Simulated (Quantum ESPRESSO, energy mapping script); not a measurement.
# MnO (Manganosite): energy mapping under PBE+U (2 eV), QE, GBRV

How strongly do the moments of MnO (Manganosite) couple under PBE+U (2 eV), QE, GBRV? The plan is to run several orders and fit a Heisenberg model.

Method: PBE with U = 2 eV on Mn d, ortho-atomic projectors; plane waves, U on orthogonalised atomic orbitals unless named otherwise, collinear spin, no spin–orbit coupling, in Quantum ESPRESSO 7.5.

**Measured values to reproduce.**

“Magnetic structure determination from the magnetic pair distribution function (mPDF): ground state of MnO” (2014, arxiv:1410.6377) quotes from earlier work for MnO, rock salt (powder): ordering temperature (Neel temperature) 118 K [literature value from earlier neutron diffraction studies, not measured on this sample].

### Step 1. The structure

Symmetry: Fm-3m, No. 225, cubic system. Conventional cell: a = 4.446 Å, b = 4.446 Å, c = 4.446 Å, α = 90.00°, β = 90.00°, γ = 90.00°. Mn has 6 O at 2.22 Å nearest. Nearest to O lie 6 Mn at 2.22 Å. Farther neighbours and most contacts between anions are not listed.

The U corrects the self-interaction that lets semilocal functionals spread d and f electrons too far. Its value here is typed, not computed. These runs use Quantum ESPRESSO.

### Step 2. Order 1: parallel, cell A of 4 atoms

The parallel order is the zero of energy for this cell and mesh.

The potential files are GBRV's for PBE; pw.x takes the functional from them.

pw.in

```
&control
  calculation = 'scf'
  prefix = 'pw'
  outdir = './tmp/'
  pseudo_dir = './pseudo/'
  verbosity = 'low'
/
&system
  ibrav = 0
  nat = 4
  ntyp = 2
  ecutwfc = 45
  ecutrho = 360
  nbnd = 38
  occupations = 'smearing'
  smearing = 'fd'
  degauss = 0.00367493
  nspin = 2
  starting_magnetization(1) = 0.3000
/
&electrons
  conv_thr = 1.0e-08
  electron_maxstep = 120
  mixing_beta = 0.3
  mixing_mode = 'plain'
/
ATOMIC_SPECIES
  Mn 54.9380 Mn.upf
  O 15.9990 O.upf
CELL_PARAMETERS angstrom
  0.00000000 -2.22300000 -2.22300000
  0.00000000 2.22300000 -2.22300000
  4.44600000 0.00000000 0.00000000
ATOMIC_POSITIONS crystal
  Mn 0.50000000 0.50000000 0.50000000
  Mn 0.00000000 0.00000000 0.00000000
  O 0.50000000 0.50000000 0.00000000
  O 0.00000000 0.00000000 0.50000000
K_POINTS automatic
  9 9 7 0 0 0
HUBBARD {ortho-atomic}
U Mn-3d 2
```

Launch:

```bash
> OMP_NUM_THREADS=1 mpirun -n 8 pw.x -nk 8 -in pw.in > pw.out
```

Output:

```text
Program PWSCF v.7.5 starts
[...]
unit-cell volume          =     296.5343 (a.u.)^3
     number of atoms/cell      =            4
[...]
number of electrons       =        42.00
     number of Kohn-Sham states=           38
     kinetic-energy cutoff     =      45.0000  Ry
     charge density cutoff     =     360.0000  Ry
     scf convergence threshold =      1.0E-08
[...]
Exchange-correlation= SLA  PW   PBE  PBE
[...]
Hubbard projectors: ortho-atomic
     Hubbard parameters of DFT+U (Dudarev formulation) in eV:
[...]
atomic species   magnetization
[...]
16 Sym. Ops., with inversion, found
[...]
number of k points=    60  Fermi-Dirac smearing, width (Ry)=  0.0037
[...]
Number of occupied Hubbard levels =   10.0000
     Atomic wfc used for Hubbard projectors are orthogonalized
[...]
iteration #  1     ecut=    45.00 Ry     beta= 0.30
[...]
Number of occupied Hubbard levels =    9.9422
     total energy              =    -486.75033462 Ry
     estimated scf accuracy    <       1.24436012 Ry
     total magnetization       =     9.94 Bohr mag/cell
     absolute magnetization    =     9.94 Bohr mag/cell
     iteration #  2     ecut=    45.00 Ry     beta= 0.30
[...]
total energy              =    -487.01057155 Ry
     estimated scf accuracy    <       0.06322612 Ry
     total magnetization       =     9.98 Bohr mag/cell
     absolute magnetization    =     9.98 Bohr mag/cell
     iteration #  3     ecut=    45.00 Ry     beta= 0.30
[...]
total energy              =    -487.02559309 Ry
     estimated scf accuracy    <       0.02460121 Ry
     total magnetization       =    10.00 Bohr mag/cell
     absolute magnetization    =    10.00 Bohr mag/cell
     iteration #  4     ecut=    45.00 Ry     beta= 0.30
[...]
total energy              =    -487.02855653 Ry
     estimated scf accuracy    <       0.00235886 Ry
     total magnetization       =    10.00 Bohr mag/cell
     absolute magnetization    =    10.00 Bohr mag/cell
     iteration #  5     ecut=    45.00 Ry     beta= 0.30
[...]
total energy              =    -487.02888896 Ry
     estimated scf accuracy    <       0.00013090 Ry
     total magnetization       =    10.00 Bohr mag/cell
     absolute magnetization    =    10.00 Bohr mag/cell
     iteration #  6     ecut=    45.00 Ry     beta= 0.30
[...]
total energy              =    -487.02894110 Ry
     estimated scf accuracy    <       0.00003918 Ry
     total magnetization       =    10.00 Bohr mag/cell
     absolute magnetization    =    10.00 Bohr mag/cell
     iteration #  7     ecut=    45.00 Ry     beta= 0.30
[...]
total energy              =    -487.02895147 Ry
     estimated scf accuracy    <       0.00000222 Ry
     total magnetization       =    10.00 Bohr mag/cell
     absolute magnetization    =    10.00 Bohr mag/cell
     iteration #  8     ecut=    45.00 Ry     beta= 0.30
[...]
total energy              =    -487.02895290 Ry
     estimated scf accuracy    <       0.00000052 Ry
     total magnetization       =    10.00 Bohr mag/cell
     absolute magnetization    =    10.00 Bohr mag/cell
     iteration #  9     ecut=    45.00 Ry     beta= 0.30
[...]
total energy              =    -487.02895334 Ry
     estimated scf accuracy    <       0.00000002 Ry
     total magnetization       =    10.00 Bohr mag/cell
     absolute magnetization    =    10.00 Bohr mag/cell
     iteration # 10     ecut=    45.00 Ry     beta= 0.30
[...]
total energy              =    -487.02895342 Ry
     estimated scf accuracy    <       0.00000001 Ry
     total magnetization       =    10.00 Bohr mag/cell
     absolute magnetization    =    10.00 Bohr mag/cell
     iteration # 11     ecut=    45.00 Ry     beta= 0.30
[...]
Magnetic moment per site  (integrated on atomic sphere of radius R)
     atom   1 (R=0.292)  charge= 12.5920  magn=  4.2470
     atom   2 (R=0.292)  charge= 12.5920  magn=  4.2470
     atom   3 (R=0.292)  charge=  5.9691  magn=  0.2266
     atom   4 (R=0.292)  charge=  5.9691  magn=  0.2266
     End of self-consistent calculation
     =================== HUBBARD OCCUPATIONS ===================
     ------------------------ ATOM    1 ------------------------
     Tr[ns(  1)] (up, down, total) =   4.96491  0.29162  5.25654
     Atomic magnetic moment for atom   1 =   4.67329
     SPIN  1
     eigenvalues:
       0.991  0.992  0.994  0.994  0.994
     eigenvectors (columns):
      -0.866 -0.500  0.000  0.000  0.000
      -0.000 -0.000 -0.313 -0.950  0.000
      -0.000 -0.000 -0.000 -0.000 -1.000
      -0.500  0.866 -0.000 -0.000 -0.000
       0.000  0.000  0.950 -0.313 -0.000
     occupation matrix ns (before diag.):
       0.991 -0.000 -0.000 -0.000  0.000
      -0.000  0.994 -0.000  0.000  0.000
      -0.000 -0.000  0.994  0.000  0.000
      -0.000  0.000  0.000  0.991 -0.000
[...]
SPIN  2
     eigenvalues:
[...]
eigenvectors (columns):
[...]
occupation matrix ns (before diag.):
[...]
------------------------ ATOM    2 ------------------------
     Tr[ns(  2)] (up, down, total) =   4.96491  0.29162  5.25654
     Atomic magnetic moment for atom   2 =   4.67329
     SPIN  1
     eigenvalues:
[...]
eigenvectors (columns):
[...]
occupation matrix ns (before diag.):
[...]
SPIN  2
     eigenvalues:
[...]
eigenvectors (columns):
[...]
occupation matrix ns (before diag.):
       0.100 -0.000 -0.000  0.000  0.000
      -0.000  0.031 -0.000  0.000  0.000
      -0.000 -0.000  0.031  0.000  0.000
       0.000  0.000  0.000  0.100 -0.000
       0.000  0.000  0.000 -0.000  0.031
     Number of occupied Hubbard levels =   10.5131
     Number of k-points >= 100: set verbosity='high' to print the bands.
     the Fermi energy is    13.2112 ev
!    total energy              =    -487.02895349 Ry
     estimated scf accuracy    <          2.5E-11 Ry
     smearing contrib. (-TS)   =      -0.00004393 Ry
     internal energy E=F+TS    =    -487.02890956 Ry
     The total energy is F=E-TS. E is the sum of the following terms:
     one-electron contribution =    -218.93423443 Ry
     hartree contribution      =     131.79036359 Ry
     xc contribution           =     -68.37839832 Ry
     ewald contribution        =    -331.55128498 Ry
     Hubbard energy            =       0.04464458 Ry
     total magnetization       =    10.00 Bohr mag/cell
     absolute magnetization    =    10.00 Bohr mag/cell
     convergence has been achieved in  11 iterations
=------------------------------------------------------------------------------=
   JOB DONE.
=------------------------------------------------------------------------------=
```

It took 12 s on 8 MPI ranks of Arm Neoverse V2, shared host; peak memory 0.77 GiB; 96 s of CPU time.

Spin moment in the sphere by atom:

```csv
atom,spin moment in the sphere (μB)
Mn1,4.25
Mn2,4.25
O3,0.23
O4,0.23
```

The run ends ferromagnetic.

### Step 3. Order 2: compensated +−, cell A of 4 atoms

This order reverses 8 of the 12 neighbours at 3.14 Å, 0 of the 6 neighbours at 4.45 Å and 16 of the 24 neighbours at 5.45 Å, counted for an average magnetic atom.

Edit pw.in of step 2 so:

```diff
@@ -10,6 +10,6 @@
   nat = 4
-  ntyp = 2
+  ntyp = 3
   ecutwfc = 45
   ecutrho = 360
-  nbnd = 38
+  nbnd = 33
   occupations = 'smearing'
@@ -19,2 +19,3 @@
   starting_magnetization(1) = 0.3000
+  starting_magnetization(2) = -0.3000
 /
@@ -27,3 +28,4 @@
 ATOMIC_SPECIES
-  Mn 54.9380 Mn.upf
+  Mn1 54.9380 Mn.upf
+  Mn2 54.9380 Mn.upf
   O 15.9990 O.upf
@@ -34,4 +36,4 @@
 ATOMIC_POSITIONS crystal
-  Mn 0.50000000 0.50000000 0.50000000
-  Mn 0.00000000 0.00000000 0.00000000
+  Mn1 0.50000000 0.50000000 0.50000000
+  Mn2 0.00000000 0.00000000 0.00000000
   O 0.50000000 0.50000000 0.00000000
@@ -41,2 +43,3 @@
 HUBBARD {ortho-atomic}
-U Mn-3d 2
+U Mn1-3d 2
+U Mn2-3d 2
```

Output:

```text
[banner, memory and clock lines left out]
Program PWSCF v.7.5 starts
[...]
unit-cell volume          =     296.5343 (a.u.)^3
     number of atoms/cell      =            4
[...]
number of electrons       =        42.00
     number of Kohn-Sham states=           33
     kinetic-energy cutoff     =      45.0000  Ry
     charge density cutoff     =     360.0000  Ry
     scf convergence threshold =      1.0E-08
[...]
Exchange-correlation= SLA  PW   PBE  PBE
[...]
Hubbard projectors: ortho-atomic
     Hubbard parameters of DFT+U (Dudarev formulation) in eV:
[...]
atomic species   magnetization
[...]
16 Sym. Ops., with inversion, found
[...]
number of k points=    60  Fermi-Dirac smearing, width (Ry)=  0.0037
[...]
Number of occupied Hubbard levels =   10.0000
     Atomic wfc used for Hubbard projectors are orthogonalized
[...]
iteration #  1     ecut=    45.00 Ry     beta= 0.30
[...]
Number of occupied Hubbard levels =    9.9308
     total energy              =    -486.74465442 Ry
     estimated scf accuracy    <       1.30400762 Ry
     total magnetization       =     0.00 Bohr mag/cell
     absolute magnetization    =     9.31 Bohr mag/cell
     iteration #  2     ecut=    45.00 Ry     beta= 0.30
[...]
total energy              =    -487.02208906 Ry
     estimated scf accuracy    <       0.06540061 Ry
     total magnetization       =    -0.00 Bohr mag/cell
     absolute magnetization    =     9.50 Bohr mag/cell
     iteration #  3     ecut=    45.00 Ry     beta= 0.30
[...]
total energy              =    -487.03664208 Ry
     estimated scf accuracy    <       0.02443020 Ry
     total magnetization       =     0.00 Bohr mag/cell
     absolute magnetization    =     9.53 Bohr mag/cell
[...]
total energy              =    -487.04010072 Ry
[...]
iteration # 10     ecut=    45.00 Ry     beta= 0.30
[...]
total energy              =    -487.04010080 Ry
     estimated scf accuracy    <       0.00000001 Ry
     total magnetization       =     0.00 Bohr mag/cell
     absolute magnetization    =     9.58 Bohr mag/cell
     iteration # 11     ecut=    45.00 Ry     beta= 0.30
[...]
Magnetic moment per site  (integrated on atomic sphere of radius R)
     atom   1 (R=0.292)  charge= 12.5824  magn=  4.2244
     atom   2 (R=0.292)  charge= 12.5824  magn= -4.2244
     atom   3 (R=0.292)  charge=  5.9690  magn= -0.0754
     atom   4 (R=0.292)  charge=  5.9690  magn=  0.0754
     End of self-consistent calculation
     =================== HUBBARD OCCUPATIONS ===================
     ------------------------ ATOM    1 ------------------------
     Tr[ns(  1)] (up, down, total) =   4.95089  0.30290  5.25379
     Atomic magnetic moment for atom   1 =   4.64798
     SPIN  1
     eigenvalues:
       0.988  0.988  0.991  0.991  0.993
     eigenvectors (columns):
      -0.000  0.000 -0.866 -0.500  0.000
      -0.306  0.952  0.000  0.000  0.000
[...]
occupation matrix ns (before diag.):
[...]
SPIN  2
     eigenvalues:
[...]
eigenvectors (columns):
[...]
occupation matrix ns (before diag.):
[...]
------------------------ ATOM    2 ------------------------
     Tr[ns(  2)] (up, down, total) =   0.30290  4.95089  5.25379
     Atomic magnetic moment for atom   2 =  -4.64798
     SPIN  1
     eigenvalues:
[...]
eigenvectors (columns):
[...]
occupation matrix ns (before diag.):
[...]
SPIN  2
     eigenvalues:
[...]
eigenvectors (columns):
[...]
occupation matrix ns (before diag.):
[...]
-0.000  0.000  0.000  0.991 -0.000
       0.000  0.000  0.000 -0.000  0.988
     Number of occupied Hubbard levels =   10.5076
     Number of k-points >= 100: set verbosity='high' to print the bands.
     the Fermi energy is    13.2977 ev
!    total energy              =    -487.04010087 Ry
     estimated scf accuracy    <          7.4E-10 Ry
     smearing contrib. (-TS)   =      -0.00001195 Ry
     internal energy E=F+TS    =    -487.04008892 Ry
     The total energy is F=E-TS. E is the sum of the following terms:
     one-electron contribution =    -218.79431376 Ry
     hartree contribution      =     131.59868338 Ry
     xc contribution           =     -68.34139668 Ry
     ewald contribution        =    -331.55128498 Ry
     Hubbard energy            =       0.04822312 Ry
     total magnetization       =    -0.00 Bohr mag/cell
     absolute magnetization    =     9.58 Bohr mag/cell
     convergence has been achieved in  11 iterations
```

Elapsed: 11 s, on 8 MPI ranks; peak memory 0.77 GiB.

Spin moment in the sphere by atom:

```csv
atom,spin moment in the sphere (μB)
Mn1,4.22
Mn2,-4.22
O3,-0.08
O4,0.08
```

The run ends antiferromagnetic, 75.94 meV a magnetic atom below the parallel order of its cell.

### Step 4. Run 3 (parallel; cell B, 4 atoms)

The parallel order again, as the reference for this cell.

This run holds the same structure in another cell (c 4.446 → 5.445 Å, α 90.0 → 73.2°, β 90.0 → 73.2°, γ 90.0 → 60.0°).

pw.in

```
&control
  calculation = 'scf'
  prefix = 'pw'
  outdir = './tmp/'
  pseudo_dir = './pseudo/'
  verbosity = 'low'
/
&system
  ibrav = 0
  nat = 4
  ntyp = 2
  ecutwfc = 45
  ecutrho = 360
  nbnd = 38
  occupations = 'smearing'
  smearing = 'fd'
  degauss = 0.00367493
  nspin = 2
  starting_magnetization(1) = 0.3000
/
&electrons
  conv_thr = 1.0e-08
  electron_maxstep = 120
  mixing_beta = 0.3
  mixing_mode = 'plain'
/
ATOMIC_SPECIES
  Mn 54.9380 Mn.upf
  O 15.9990 O.upf
CELL_PARAMETERS angstrom
  0.00000000 -2.22300000 -2.22300000
  -2.22300000 0.00000000 -2.22300000
  2.22300000 2.22300000 -4.44600000
ATOMIC_POSITIONS crystal
  Mn 0.50000000 0.50000000 0.50000000
  Mn 0.00000000 0.00000000 0.00000000
  O 0.75000000 0.75000000 0.75000000
  O 0.25000000 0.25000000 0.25000000
K_POINTS automatic
  11 11 11 0 0 0
HUBBARD {ortho-atomic}
U Mn-3d 2
```

Output:

```text
[banner, memory and clock lines left out]
Program PWSCF v.7.5 starts
[...]
unit-cell volume          =     296.5343 (a.u.)^3
     number of atoms/cell      =            4
[...]
number of electrons       =        42.00
     number of Kohn-Sham states=           38
     kinetic-energy cutoff     =      45.0000  Ry
     charge density cutoff     =     360.0000  Ry
[...]
The total energy is F=E-TS. E is the sum of the following terms:
     one-electron contribution =    -218.93318720 Ry
     hartree contribution      =     131.78907440 Ry
     xc contribution           =     -68.37817349 Ry
     ewald contribution        =    -331.55128498 Ry
     Hubbard energy            =       0.04466109 Ry
     total magnetization       =    10.00 Bohr mag/cell
     absolute magnetization    =    10.00 Bohr mag/cell
     convergence has been achieved in  11 iterations
[key lines of the parts left out:]
!    total energy              =    -487.02895818 Ry
the Fermi energy is    13.2153 ev
```

Wall time 30 s (8 MPI ranks); peak memory 0.99 GiB.

The run ends ferromagnetic. For each magnetic atom its energy differs from the parallel run of the first cell by -0.02 meV, an error that one common reference would have brought in.

### Step 5. Run 4 (compensated +−; cell B, 4 atoms)

This order reverses 6 of the 12 neighbours at 3.14 Å, 6 of the 6 neighbours at 4.45 Å and 12 of the 24 neighbours at 5.45 Å, counted for an average magnetic atom.

Edit pw.in of step 4 so:

```diff
@@ -10,6 +10,6 @@
   nat = 4
-  ntyp = 2
+  ntyp = 3
   ecutwfc = 45
   ecutrho = 360
-  nbnd = 38
+  nbnd = 33
   occupations = 'smearing'
@@ -19,2 +19,3 @@
   starting_magnetization(1) = 0.3000
+  starting_magnetization(2) = -0.3000
 /
@@ -27,3 +28,4 @@
 ATOMIC_SPECIES
-  Mn 54.9380 Mn.upf
+  Mn1 54.9380 Mn.upf
+  Mn2 54.9380 Mn.upf
   O 15.9990 O.upf
@@ -34,4 +36,4 @@
 ATOMIC_POSITIONS crystal
-  Mn 0.50000000 0.50000000 0.50000000
-  Mn 0.00000000 0.00000000 0.00000000
+  Mn1 0.50000000 0.50000000 0.50000000
+  Mn2 0.00000000 0.00000000 0.00000000
   O 0.75000000 0.75000000 0.75000000
@@ -41,2 +43,3 @@
 HUBBARD {ortho-atomic}
-U Mn-3d 2
+U Mn1-3d 2
+U Mn2-3d 2
```

Output:

```text
[banner, memory and clock lines left out]
Program PWSCF v.7.5 starts
[...]
unit-cell volume          =     296.5343 (a.u.)^3
     number of atoms/cell      =            4
[...]
number of electrons       =        42.00
     number of Kohn-Sham states=           33
     kinetic-energy cutoff     =      45.0000  Ry
     charge density cutoff     =     360.0000  Ry
[...]
The total energy is F=E-TS. E is the sum of the following terms:
     one-electron contribution =    -218.92680991 Ry
     hartree contribution      =     131.71117374 Ry
     xc contribution           =     -68.33088092 Ry
     ewald contribution        =    -331.55128498 Ry
     Hubbard energy            =       0.05196987 Ry
     total magnetization       =     0.00 Bohr mag/cell
     absolute magnetization    =     9.32 Bohr mag/cell
     convergence has been achieved in  10 iterations
[key lines of the parts left out:]
!    total energy              =    -487.04583221 Ry
the Fermi energy is    12.8592 ev
```

It took 24 s on 8 MPI ranks; peak memory 0.97 GiB; 3.2 min of CPU time.

The run ends antiferromagnetic, 114.95 meV a magnetic atom below the parallel order of its cell.

### Step 6. Run 5 (parallel; cell C, 6 atoms)

The parallel order again, as the reference for this cell.

pw.in

```
&control
  calculation = 'scf'
  prefix = 'pw'
  outdir = './tmp/'
  pseudo_dir = './pseudo/'
  verbosity = 'low'
/
&system
  ibrav = 0
  nat = 6
  ntyp = 2
  ecutwfc = 45
  ecutrho = 360
  nbnd = 54
  occupations = 'smearing'
  smearing = 'fd'
  degauss = 0.00367493
  nspin = 2
  starting_magnetization(1) = 0.3000
/
&electrons
  conv_thr = 1.5e-08
  electron_maxstep = 120
  mixing_beta = 0.3
  mixing_mode = 'plain'
/
ATOMIC_SPECIES
  Mn 54.9380 Mn.upf
  O 15.9990 O.upf
CELL_PARAMETERS angstrom
  0.00000000 2.22300000 2.22300000
  -2.22300000 0.00000000 -2.22300000
  -4.44600000 -4.44600000 4.44600000
ATOMIC_POSITIONS crystal
  Mn 0.00000000 0.00000000 0.00000000
  Mn 0.33333333 0.66666667 0.66666667
  Mn 0.66666667 0.33333333 0.33333333
  O 0.66666667 0.33333333 0.83333333
  O 0.00000000 0.00000000 0.50000000
  O 0.33333333 0.66666667 0.16666667
K_POINTS automatic
  11 11 4 0 0 0
HUBBARD {ortho-atomic}
U Mn-3d 2
```

Output:

```text
[banner, memory and clock lines left out]
Program PWSCF v.7.5 starts
[...]
unit-cell volume          =     444.8015 (a.u.)^3
     number of atoms/cell      =            6
[...]
number of electrons       =        63.00
     number of Kohn-Sham states=           54
     kinetic-energy cutoff     =      45.0000  Ry
     charge density cutoff     =     360.0000  Ry
[...]
The total energy is F=E-TS. E is the sum of the following terms:
     one-electron contribution =    -328.40168687 Ry
     hartree contribution      =     197.68595864 Ry
     xc contribution           =    -102.56767237 Ry
     ewald contribution        =    -497.32692747 Ry
     Hubbard energy            =       0.06696454 Ry
     total magnetization       =    15.00 Bohr mag/cell
     absolute magnetization    =    15.00 Bohr mag/cell
     convergence has been achieved in  12 iterations
[key lines of the parts left out:]
!    total energy              =    -730.54342940 Ry
the Fermi energy is    13.2282 ev
```

Wall time 30 s (8 MPI ranks); peak memory 1.1 GiB; 4 min of CPU time.

The run ends ferromagnetic. For each magnetic atom its energy differs from the parallel run of the first cell by 0.00 meV, an error that one common reference would have brought in.

(Part 1 of 2 ends here.)

[Logs and program files are shortened in this print: banners, set-up blocks, solver, clock and traceback lines can be left out without a mark of their own.]

[Logs are printed without paths, hosts, clocks, repeated set-up lines and the standing remarks that a program may print on its own settings, such as how far it seeks lower states.]

[Hosts, paths, dates, database ids (printed as entryN), source tags and the programs' standing remarks are cut or masked in the printed files.]

[Where a cell is said to come from a database of computed structures, the database is the Materials Project.]
